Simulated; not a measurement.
# Sharvin conductance of Au (Fm-3m)

Is Au (Fm-3m) a good ballistic conductor?

Main program and level: unnamed code; plane-wave DFT, PBE, PAW files; ballistic transport by layer matching (Landauer), zero bias.

## Step 1: Starting point

The structure is cubic, space group Fm-3m (No. 225). The conventional cell has a = 4.078 Å, b = 4.078 Å, c = 4.078 Å, α = 90.00°, β = 90.00°, γ = 90.00°. Au has 12 Au at 2.88 Å nearest.

Structure file:

```cif
data_structure
_symmetry_space_group_name_H-M 'Fm-3m'
_symmetry_Int_Tables_number 225
_cell_length_a 4.0782
_cell_length_b 4.0782
_cell_length_c 4.0782
_cell_angle_alpha 90.000
_cell_angle_beta 90.000
_cell_angle_gamma 90.000
_cell_volume 67.83
loop_
_atom_site_label
_atom_site_type_symbol
_atom_site_symmetry_multiplicity
_atom_site_Wyckoff_symbol
_atom_site_fract_x
_atom_site_fract_y
_atom_site_fract_z
_atom_site_occupancy
Au1 Au 4 a 0.00000 0.00000 0.00000 1
```

## Step 2: Ground state

A single point of the primitive cell comes first: the pressure and the density of states show where the cell and the Fermi level stand, and the states by energy give velocity sums over the whole Fermi surface.

Input file input.yaml:

```yaml
crystal:
  lattice:
    - [0.0, 2.039125, 2.039125]
    - [2.039125, 0.0, 2.039125]
    - [2.039125, 2.039125, 0.0]
  atoms:
    - { symbol: Au, position: [0.0, 0.0, 0.0] }
hamiltonian:
  xc: pbe
scf:
  occupations: { method: fermi_dirac, width: 0.1 }
kpoints:
  mp_grid: { grid: [17, 17, 17] }
output:
  states_by_energy: { minimum_broadening: 0.025 }
  dos: { projected: false, e_range: [-8, 6], de: 0.05 }
  forces: true
  stress: true
```

Launch:

```sh
dft run input.yaml --threads 4 --pin off --max-ram 14336MiB --backend cpu --events-out ev --progress --plain --runs-dir out
```

Numbers of over 12 decimals in the logs are rounded to 6 here.

Output:

```text
Engine: dft, aarch64-unknown-linux-gnu
Pseudopotentials: kind: paw
Pseudopotential: Au, paw, valence charge 19, recommended cutoff 420 eV (normal), Au.paw
Functional definition: PBE
  parameter kappa = 0.804
  parameter beta = 0.066725
  exchange = pbe_x(kappa = kappa, mu = beta*pi^2/3)
  correlation = pbe_c(beta = beta)
Crystal: 1 atoms, lattice volume = 16.957 Å³
Basis set: ecut = 420 eV, 331 PW (Γ), exchange–correlation on 40×40×40 points (8 copies of the dense FFT grid, shifted against one another)
Bands: 14, of which v1, the nominal top of the filled ones, is band 10 counted from 1 (9 counted from 0)
Symmetry: 48 space group operations
Space group: Fm-3m (ITA 225), of the structure as read, at distance tolerance 2.6e-5 Å
k-points: 165 of 4913
Non-local potential: Au, projectors of the file, l = 0: 3, l = 1: 2, l = 2: 2, l = 3: 1
PAW form: soft (Blöchl's): semilocal exchange-correlation on the pseudo side does not see the compensation charge
PAW one-centre angular grid: Au, 590 points (default); XC on 64 Gauss nodes
Initial density: superposition of atomic densities (neutral atoms: chi_scale 0, normalization atom), corrected by the library's trained network
Initial wavefunctions: pseudopotential atomic-orbital guess
Functional: x = pbe(κ = 0.804, μ = 0.219515), c = pbe(β = 0.066725)
SCF iter   1: F=—  HF=-13149.303520 eV  |F-HF|=—  |Δ(HF+E_count)|=         —  Δρ=1.54e-3  dr2=6.32e-5  ethr=1.77e-3  ⟨swp⟩=4.6  Hψ=11594  notcnv=0
preconditioner: auto → none  [metal: Δε(μ)=0.097 eV  Ē_g=16.076 eV  σ=0.100 eV  W_gap=0.23  n_scr=8 (ndim 8)  ℏωp=29.9 eV  f_vac=0.000  D(μ)=0.29/eV (n_scr^D=0)  sad-step TF]
SCF iter   2: F=—  HF=-13149.303895 eV  |F-HF|=—  |Δ(HF+E_count)|=   3.74e-4  Δρ=8.72e-4  dr2=2.43e-5  ethr=3.33e-7  ⟨swp⟩=2.3  Hψ=5209  notcnv=0
SCF iter   3: F=—  HF=-13149.303991 eV  |F-HF|=—  |Δ(HF+E_count)|=   9.63e-5  Δρ=9.25e-5  dr2=1.20e-6  ethr=1.28e-7  ⟨swp⟩=2.0  Hψ=3220  notcnv=0
SCF iter   4: F=—  HF=-13149.303991 eV  |F-HF|=—  |Δ(HF+E_count)|=   1.28e-7  Δρ=4.15e-5  dr2=1.23e-7  ethr=6.29e-9  ⟨swp⟩=2.3  Hψ=3328  notcnv=0
iter 5 did not close the SCF: its close was put off for the readings that it lacked (scf_convergence_deferred on its scf_iter line)
SCF iter   5: F=-13149.303991 eV  HF=-13149.303991 eV  |F-HF|=4.87e-9  |Δ(HF+E_count)|=   3.83e-8  Δρ=9.50e-6  dr2=4.84e-9  ethr=6.46e-10  ⟨swp⟩=2.8  Hψ=3822  notcnv=0
SCF iter   6: F=-13149.303991 eV  HF=-13149.303991 eV  |F-HF|=6.18e-11  |Δ(HF+E_count)|=   6.24e-9  Δρ=1.87e-6  dr2=3.99e-10  ethr=2.55e-11  ⟨swp⟩=1.6  Hψ=7149  notcnv=0
SCF 1 converged in 6 iterations: F = -13149.303991 eV  dr2 = 3.99e-10
  greatest PAW one-centre occupation: 1.000 electrons in one spin orbital (limit 2), on the Au atom at site 0 (counted from 0), in its partial waves of l = 0
NSCF: frozen V_eff on 8 k-points
SCF converged after 6 iterations
Free energy (F): -13149.303991 eV
Harris-Foulkes:  -13149.303991 eV  (|F-HF|=6.18e-11)
Internal energy: -13149.294490 eV  (E = F + TS)
E sigma→0 (E₀):  -13149.299240 eV
Entropy (-TS):   -0.009501 eV (-9.501 meV/atom)
Fermi energy:    20.873331 eV
--- Per-component energies (eV) ---
  E_band       = -204.493315
  E_kinetic    = 605.291001
  E_local      = -1696.716269  (includes V_loc(G=0)·N_el)
  E_nonlocal   = 74.226548
  E_hartree    = 724.901323
  E_xc         = -228.281815
  E_vxc        = -275.620173  (∫ρ·V_xc dr)
  E_paw        = -9706.708520  (= ΣΔE_a)
  E_vpaw       = -361.479539  (= ΣTr[D̂ρ^β])
  E_aug_tail   = 0.001486  (compensation charges beyond the density's cutoff)
  E_ewald      = -2922.008242
  E_smearing   = -0.009501  (= −TS)
  E_closure    = -0.000000  (closes the sum)
  Σ components = -13149.303991   (vs F -13149.303991, Δ=0.00e0)
--- Forces (eV/Å), atoms counted from 1 ---
  atom   1  Au    -0.00000000    -0.00000000     0.00000000
  max |Σ_I F_I| component: 3.49e-32 eV/Å
--- Stress (GPa, compression-positive) ---
        9.564762       0.000000       0.000000
       -0.000000       9.564762      -0.000000
        0.000000       0.000000       9.564762
  P = ⅓ Tr σ = 9.5648 GPa (95.648 kbar)
--- Band table (eV; the first three rows and the last of 165) ---
  k-point 0: bands = [... 6 lower, 16.0609, 16.0609, 17.5942, 17.5942, 35.2469, 39.2729, 39.2729, 39.2729]
  k-point 1: bands = [... 6 lower, 16.1032, 16.1032, 17.5748, 17.5748, 35.3914, 38.4937, 39.4188, 39.4188]
  k-point 2: bands = [... 6 lower, 16.2114, 16.2114, 17.5379, 17.5379, 35.7017, 36.9247, 39.8292, 39.8292]
  k-point 164: bands = [... 6 lower, 15.7439, 17.4695, 19.0960, 25.1495, 26.9985, 27.5417, 30.4614, 43.0078]
```

It took 37 s on 4 threads of Arm Neoverse V2, shared host; peak memory 1 GiB.

Numbers from this step:

```
free energy             : -13149.3040 eV
energy at zero smearing : -13149.2992 eV
Fermi energy            : 20.87 eV
pressure                : 9.565 GPa
```

The density of states has structure finer than the step of the table below, so its rows give means over 0.5 eV, whole bins alone (the curve runs from -8 to 6 eV). Peaks (eV: height): -6.60: 1.93, -4.50: 3.96, -4.00: 2.09, -3.40: 2.34, -2.10: 3.24.

Cut short of the highest computed levels, where the bands run out. Table of density of states by energy, zero at the Fermi level; means over each step:

| energy (eV) | density of states (states/eV a cell) |
| --- | --- |
| -7.5 | 0.433 |
| -7.0 | 1.13 |
| -6.5 | 1.80 |
| -6.0 | 1.38 |
| -5.5 | 1.78 |
| -5.0 | 2.01 |
| -4.5 | 2.81 |
| -4.0 | 1.62 |
| -3.5 | 2.03 |
| -3.0 | 1.67 |
| -2.5 | 1.84 |
| -2.0 | 2.05 |
| -1.5 | 0.285 |
| -1.0 | 0.289 |
| -0.5 | 0.282 |
| 0.0 | 0.286 |
| 0.5 | 0.280 |
| 1.0 | 0.282 |
| 1.5 | 0.273 |
| 2.0 | 0.260 |
| 2.5 | 0.261 |
| 3.0 | 0.296 |
| 3.5 | 0.352 |
| 4.0 | 0.261 |
| 4.5 | 0.271 |
| 5.0 | 0.353 |
| 5.5 | 0.391 |

The pressure of 9.6 GPa shows that this functional would expand the cell, by an amount that the stiffness sets; the lattice is kept as given.

## Step 3: Current along the normal of (100)

The cell is set up so that its first two vectors span the (100) plane. A perfect crystal passes every channel, so the count of right-moving states at the Fermi level is the result. The mesh across the current, 28×28, is finer than the density's, because channels open and close sharply across the zone. Energies from -0.27 to 0.27 eV in steps of 0.036 eV cover the slope of the Fermi function at 300 K, so the program can form a conductance.

System of this step: Au. Symmetry: Fm-3m, No. 225, cubic system. The conventional cell has a = 4.078 Å, b = 4.078 Å, c = 4.078 Å, α = 90.00°, β = 90.00°, γ = 90.00°. Au has 12 Au at 2.88 Å nearest. built on the (1 0 0) plane.

Input file input.yaml:

```yaml
crystal:
  lattice:
    - [2.8837582304, 0.0, 0.0]
    - [0.0, 2.8837582304, 0.0]
    - [0.0, 0.0, 4.07825]
  atoms:
    - { symbol: Au, position: [0.0, 0.0, 0.0] }
    - { symbol: Au, position: [0.5, 0.5, 0.5] }
hamiltonian:
  xc: pbe
scf:
  occupations: { method: fermi_dirac, width: 0.1 }
kpoints:
  mp_grid: { grid: [14, 14, 10] }
output:
  transmission:
    leads: [[0, 0]]
    kmesh: [28, 28]
    e_range: [-0.27, 0.27]
    de: 0.036
```

Output:

```text
[...]
Crystal: 2 atoms, lattice volume = 33.915 Å³
Basis set: ecut = 420 eV, 673 PW (Γ)
Bands: 23, of which v1, the nominal top of the filled ones, is band 19 counted from 1 (18 counted from 0)
Symmetry: 32 space group operations
[...]
k-points: 216 of 1960
[...]
SCF iter   1: F=—  HF=-26298.606011 eV  |F-HF|=—  |Δ(HF+E_count)|=         —  Δρ=1.55e-3  dr2=1.24e-4  ethr=1.77e-3  ⟨swp⟩=4.5  Hψ=18385  notcnv=0
[...]
SCF iter   6: F=-26298.607511 eV  HF=-26298.607511 eV  |F-HF|=3.06e-10  |Δ(HF+E_count)|=   2.24e-9  Δρ=2.22e-6  dr2=5.91e-10  ethr=3.51e-11  ⟨swp⟩=1.1  Hψ=10949  notcnv=0
SCF 1 converged in 6 iterations: F = -26298.607511 eV  dr2 = 5.91e-10
[...]
transmission: 72 of 720 steps passed
transmission: 144 of 720 steps passed
[...]
transmission: 720 of 720 steps passed
SCF converged after 6 iterations
Free energy (F): -26298.607511 eV
[...]
Internal energy: -26298.589560 eV  (E = F + TS)
E sigma→0 (E₀):  -26298.598535 eV
Entropy (-TS):   -0.017951 eV (-8.975 meV/atom)
Fermi energy:    20.811309 eV
[...]
--- Band table (eV; the first three rows and the last of 216) ---
  k-point 0: bands = [... 15 lower, 17.5963, 18.7676, 19.1389, 19.1389, 21.7752, 26.6133, 30.8059, 30.8059]
  k-point 1: bands = [... 15 lower, 17.6225, 18.7362, 19.0234, 19.0234, 20.9955, 27.5919, 31.0524, 31.0524]
  k-point 2: bands = [... 15 lower, 17.6994, 18.6459, 18.7092, 18.7092, 19.5354, 29.6622, 31.7549, 31.7549]
  k-point 215: bands = [... 15 lower, 17.4399, 19.1424, 19.1424, 25.5459, 25.5459, 27.1048, 27.1048, 27.1048]
--- Transmission ---
  basis      : 69 plane waves across, 6 finite elements along
  points     : 120, standing for a mesh of 28 x 28
  filling    : by the input's occupations and mesh, since the crystals that have channels conduct as metals do. If one of these is a semiconductor, that mesh has misplaced its level
  energies   : 16 from -0.270000 to 0.270000 eV about the Fermi level, 0.036000 eV apart; the leads are filled to 0.000000 eV, and channels, transmission and decay are at 0.018000 eV
  crystal 0  : Au2, at the sites [0, 0], period 4.0782 Å: whole cells are its period
    offset         : up to 0.0000 Å between an atom of the period and one for which it stands
    filled         : 3.8 meV under the level at which it is neutral
    channels       : 9.553571e-1 a spin
    conductance    : 8.8434e14 S/m² at 300 K; may be off by some 0.0 % by where its bands' edges are placed, 3.5 % from the k-mesh, 0.0 % from the distance to neutral
    slowest decay  : 0.0744 /Å at (0.4643, 0.4286)
```

The job ended after 21 s (4 threads; peak memory 0.39 GiB; 77 s of CPU time).

Numbers from this step:

```yaml
free_energy: -26298.6075 eV
energy_at_zero_smearing: -26298.5985 eV
fermi_energy: 20.81 eV
cell_area: 8.316 Å²
ballistic_conductance_of_the_lead: 8.84e14 S/m²
estimated_errors_of_the_lead_s_conductance: 0, 3.5, 0 % (band edges, k-mesh, distance from neutral)
lead_conductance_per_cell: 0.9492 G₀
```

Per spin. The open channels, zone mean, lead by energy, zero at the Fermi level:

| energy (eV) | open channels, zone mean, lead |
| --- | --- |
| -0.270 | 0.915 |
| -0.234 | 0.904 |
| -0.198 | 0.915 |
| -0.162 | 0.925 |
| -0.126 | 0.925 |
| -0.090 | 0.935 |
| -0.054 | 0.945 |
| -0.018 | 0.945 |
| 0.018 | 0.955 |
| 0.054 | 0.955 |
| 0.090 | 0.955 |
| 0.126 | 0.966 |
| 0.162 | 0.966 |
| 0.198 | 0.976 |
| 0.234 | 0.971 |
| 0.270 | 0.991 |

Open channels over k1 and k2. At -0.0180 eV from the Fermi level (the log's summary may quote the solved energy on the other side of it).

Values, 12 rows by 16 columns, each cell a mean:
```
0.06 0.63 1.00 1.00 1.00 1.00 1.00 1.00 1.00 1.00 1.00 1.00 1.00 1.00 0.94 0.33
0.43 1.00 1.00 1.00 1.00 1.00 1.00 1.00 1.00 1.00 1.00 1.00 1.00 1.00 1.00 1.00
0.43 1.00 1.00 1.00 1.00 1.00 1.00 1.00 1.00 1.00 1.00 1.00 1.00 1.00 1.00 1.00
1.08 1.00 1.00 1.00 1.00 1.00 1.00 1.00 1.00 1.00 1.00 1.00 1.00 1.00 1.00 1.00
1.24 1.00 1.00 1.00 1.00 1.00 1.00 1.00 1.00 1.00 1.00 1.00 1.00 1.00 1.00 1.00
0.43 1.00 1.00 1.00 1.00 1.00 1.00 1.00 1.00 1.00 1.00 1.00 1.00 1.00 1.00 1.00
0.59 1.00 1.00 1.00 1.00 1.00 1.00 1.00 1.00 1.00 1.00 1.00 1.00 1.00 1.00 1.00
1.57 1.00 1.00 1.00 1.00 1.00 1.00 1.00 1.00 1.00 1.00 1.00 1.00 1.00 1.00 1.00
0.59 1.00 1.00 1.00 1.00 1.00 1.00 1.00 1.00 1.00 1.00 1.00 1.00 1.00 1.00 1.00
0.43 1.00 1.00 1.00 1.00 1.00 1.00 1.00 1.00 1.00 1.00 1.00 1.00 1.00 1.00 1.00
0.31 0.96 1.00 1.00 1.00 1.00 1.00 1.00 1.00 1.00 1.00 1.00 1.00 1.00 1.00 0.84
0.00 0.24 0.57 0.57 0.57 1.31 1.31 0.57 0.57 0.82 1.43 0.94 0.57 0.57 0.51 0.06
```
Columns: k1 (b1) from -0.5 to 0.464; rows upwards: k2 (b2) from -0.5 to 0.464.

K parallel (0, 0); listed up to 1.5 Å⁻¹. Im kz of the slowest decaying states against energy, zero at the Fermi level:

| energy (eV) | decay 1 (Å⁻¹) | decay 2 (Å⁻¹) | decay 3 (Å⁻¹) | decay 4 (Å⁻¹) |
| --- | --- | --- | --- | --- |
| -0.270 | 0.458 | 0.874 | 0.900 | 0.926 |
| -0.234 | 0.462 | 0.879 | 0.901 | 0.932 |
| -0.198 | 0.466 | 0.884 | 0.902 | 0.939 |
| -0.162 | 0.470 | 0.889 | 0.904 | 0.944 |
| -0.126 | 0.474 | 0.894 | 0.905 | 0.950 |
| -0.090 | 0.478 | 0.899 | 0.906 | 0.956 |
| -0.054 | 0.482 | 0.904 | 0.908 | 0.962 |
| -0.018 | 0.485 | 0.909 | 0.909 | 0.967 |
| 0.018 | 0.489 | 0.910 | 0.914 | 0.973 |
| 0.054 | 0.492 | 0.911 | 0.919 | 0.978 |
| 0.090 | 0.495 | 0.912 | 0.924 | 0.983 |
| 0.126 | 0.499 | 0.914 | 0.929 | 0.988 |
| 0.162 | 0.502 | 0.915 | 0.934 | 0.993 |
| 0.198 | 0.505 | 0.916 | 0.939 | 0.998 |
| 0.234 | 0.508 | 0.917 | 0.945 | 1.00 |
| 0.270 | 0.511 | 0.918 | 0.950 | 1.01 |

The program's largest error estimate for it is 3.5 %, from the k-mesh.

By hand: G/A = G0 N/A = 7.748×10⁻⁵ S × 0.9492 / 8.316×10⁻²⁰ m² = 0.884×10¹⁵ S/m², with N the thermal mean of the channels per spin.

## Step 4: Current along the normal of (110)

The cell is set up so that its first two vectors span the (110) plane. A perfect crystal passes every channel, so the count of right-moving states at the Fermi level is the result.

This run holds the same structure in another cell (b 2.884 → 4.078 Å, c 4.078 → 2.884 Å).

Input file input.yaml:

```yaml
crystal:
  lattice:
    - [2.8837582304, 0.0, 0.0]
    - [0.0, 4.07825, 0.0]
    - [0.0, 0.0, 2.8837582304]
  atoms:
    - { symbol: Au, position: [0.0, 0.0, 0.0] }
    - { symbol: Au, position: [0.5, 0.5, 0.5] }
hamiltonian:
  xc: pbe
scf:
  occupations: { method: fermi_dirac, width: 0.1 }
kpoints:
  mp_grid: { grid: [14, 10, 14] }
output:
  transmission:
    leads: [[0, 0]]
    kmesh: [28, 20]
    e_range: [-0.27, 0.27]
    de: 0.036
```

Output:

```text
[...]
Crystal: 2 atoms, lattice volume = 33.915 Å³
Basis set: ecut = 420 eV, 673 PW (Γ)
Bands: 23, of which v1, the nominal top of the filled ones, is band 19 counted from 1 (18 counted from 0)
Symmetry: 32 space group operations
[...]
k-points: 216 of 1960
[...]
SCF iter   1: F=—  HF=-26298.606022 eV  |F-HF|=—  |Δ(HF+E_count)|=         —  Δρ=1.55e-3  dr2=1.24e-4  ethr=1.77e-3  ⟨swp⟩=4.5  Hψ=18375  notcnv=0
[...]
SCF iter   6: F=-26298.607511 eV  HF=-26298.607511 eV  |F-HF|=2.95e-10  |Δ(HF+E_count)|=   2.14e-9  Δρ=2.28e-6  dr2=6.18e-10  ethr=3.52e-11  ⟨swp⟩=1.1  Hψ=10954  notcnv=0
SCF 1 converged in 6 iterations: F = -26298.607511 eV  dr2 = 6.18e-10
[...]
transmission: 68 of 660 steps passed
transmission: 132 of 660 steps passed
[...]
transmission: 660 of 660 steps passed
SCF converged after 6 iterations
Free energy (F): -26298.607511 eV
[...]
Internal energy: -26298.589560 eV  (E = F + TS)
E sigma→0 (E₀):  -26298.598535 eV
Entropy (-TS):   -0.017951 eV (-8.975 meV/atom)
Fermi energy:    20.811309 eV
[...]
--- Band table (eV; the first three rows and the last of 216) ---
  k-point 0: bands = [... 15 lower, 17.5963, 18.7676, 19.1389, 19.1389, 21.7752, 26.6133, 30.8059, 30.8059]
  k-point 1: bands = [... 15 lower, 17.6005, 18.6724, 18.7464, 19.1001, 22.2892, 26.4767, 30.3450, 31.0445]
  k-point 2: bands = [... 15 lower, 17.6365, 18.0009, 18.4164, 18.9857, 23.3981, 26.0282, 29.3902, 31.7283]
  k-point 215: bands = [... 15 lower, 17.4399, 19.1424, 19.1424, 25.5459, 25.5459, 27.1048, 27.1048, 27.1048]
--- Transmission ---
  basis      : 101 plane waves across, 4 finite elements along
  points     : 165, standing for a mesh of 28 x 20
[...]
crystal 0  : Au2, at the sites [0, 0], period 2.8838 Å: whole cells are its period
[...]
filled         : 4.2 meV under the level at which it is neutral
    channels       : 1.398214e0 a spin
[...]
slowest decay  : 0.0770 /Å at (0.0714, 0.4500)
```

The job ended after 45 s (4 threads; peak memory 0.4 GiB; 2.9 min of CPU time).

Numbers from this step:

| Item | Value |
| --- | --- |
| cell area | 11.76 Å² |
| ballistic conductance of the lead | 9.17e14 S/m² |
| estimated errors of the lead's conductance | 0, 3.6, 0.1 % (band edges, k-mesh, distance from neutral) |
| lead conductance per cell | 1.391 G₀ |

Per spin. Table of open channels, zone mean, lead by energy, zero at the Fermi level:

| energy (eV) | open channels, zone mean, lead |
| --- | --- |
| -0.270 | 1.36 |
| -0.234 | 1.37 |
| -0.198 | 1.37 |
| -0.162 | 1.38 |
| -0.126 | 1.39 |
| -0.090 | 1.38 |
| -0.054 | 1.38 |
| -0.018 | 1.38 |
| 0.018 | 1.40 |
| 0.054 | 1.41 |
| 0.090 | 1.41 |
| 0.126 | 1.41 |
| 0.162 | 1.40 |
| 0.198 | 1.41 |
| 0.234 | 1.41 |
| 0.270 | 1.43 |

Open channels over k1 and k2. At -0.0180 eV from the Fermi level (the log's summary may quote the solved energy on the other side of it).

Values, 12 rows by 16 columns, each cell a mean:
```
2.00 1.66 1.89 2.00 2.00 2.00 1.83 0.80 0.80 1.14 2.00 2.00 2.00 2.00 1.71 1.83
1.66 1.03 1.14 1.54 1.89 2.00 2.00 2.00 2.00 2.00 2.00 2.00 1.80 1.29 1.06 1.11
1.57 1.00 1.00 1.00 1.17 1.57 2.00 2.00 2.00 2.00 1.91 1.40 1.00 1.00 1.00 1.00
1.57 1.00 1.00 1.00 1.00 1.00 1.43 1.83 2.00 1.66 1.17 1.00 1.00 1.00 1.00 1.00
1.57 1.00 1.00 1.00 1.00 1.00 1.00 1.11 1.20 1.03 1.00 1.00 1.00 1.00 1.00 1.00
1.57 1.00 1.00 1.00 1.00 1.00 1.00 1.00 1.00 1.00 1.00 1.00 1.00 1.00 1.00 1.00
1.57 1.00 1.00 1.00 1.00 1.00 1.00 1.00 1.00 1.00 1.00 1.00 1.00 1.00 1.00 1.00
1.57 1.00 1.00 1.00 1.00 1.00 1.14 1.54 1.80 1.29 1.06 1.00 1.00 1.00 1.00 1.00
1.57 1.00 1.00 1.00 1.00 1.17 1.89 2.00 2.00 2.00 1.63 1.00 1.00 1.00 1.00 1.00
1.57 1.00 1.00 1.23 1.66 2.00 2.00 2.00 2.00 2.00 2.00 2.00 1.40 1.06 1.00 1.00
1.91 1.29 1.63 1.91 2.00 2.00 1.94 1.60 1.60 1.71 2.00 2.00 2.00 1.83 1.37 1.54
2.00 2.00 2.00 2.00 2.00 2.00 1.71 0.00 0.00 0.57 2.00 2.00 2.00 2.00 2.00 2.00
```
Columns: k1 (b1) from -0.5 to 0.464; rows upwards: k2 (b2) from -0.5 to 0.45.

K parallel (0, 0); listed up to 1.5 Å⁻¹. The Im kz of the slowest decaying states by energy, zero at the Fermi level:

| energy (eV) | decay 1 (Å⁻¹) | decay 2 (Å⁻¹) | decay 3 (Å⁻¹) | decay 4 (Å⁻¹) |
| --- | --- | --- | --- | --- |
| -0.270 | 0.171 | 0.531 | 0.551 | 0.826 |
| -0.234 | 0.171 | 0.534 | 0.551 | 0.828 |
| -0.198 | 0.170 | 0.538 | 0.551 | 0.830 |
| -0.162 | 0.169 | 0.541 | 0.552 | 0.832 |
| -0.126 | 0.168 | 0.544 | 0.552 | 0.834 |
| -0.090 | 0.167 | 0.547 | 0.553 | 0.836 |
| -0.054 | 0.166 | 0.550 | 0.553 | 0.838 |
| -0.018 | 0.164 | 0.552 | 0.554 | 0.840 |
| 0.018 | 0.163 | 0.554 | 0.555 | 0.842 |
| 0.054 | 0.161 | 0.554 | 0.558 | 0.844 |
| 0.090 | 0.159 | 0.555 | 0.560 | 0.846 |
| 0.126 | 0.157 | 0.555 | 0.563 | 0.848 |
| 0.162 | 0.155 | 0.555 | 0.565 | 0.849 |
| 0.198 | 0.153 | 0.556 | 0.568 | 0.851 |
| 0.234 | 0.151 | 0.556 | 0.570 | 0.853 |
| 0.270 | 0.148 | 0.556 | 0.572 | 0.855 |

The ballistic conductance of the lead is 9.2e14 S/m², 3.6 % over the 8.8e14 S/m² of the last finished run, no more than the error estimates, leads' steps apart, of 3.5 and 3.6 % together.

(Part 1 of 2 ends here.)

[Logs are printed without paths, hosts, clocks, repeated set-up lines and the standing remarks that a program may print on its own settings, such as how far it seeks lower states.]

[Hosts, paths, dates, database ids (printed as entryN), source tags and the programs' standing remarks are cut or masked in the printed files.]
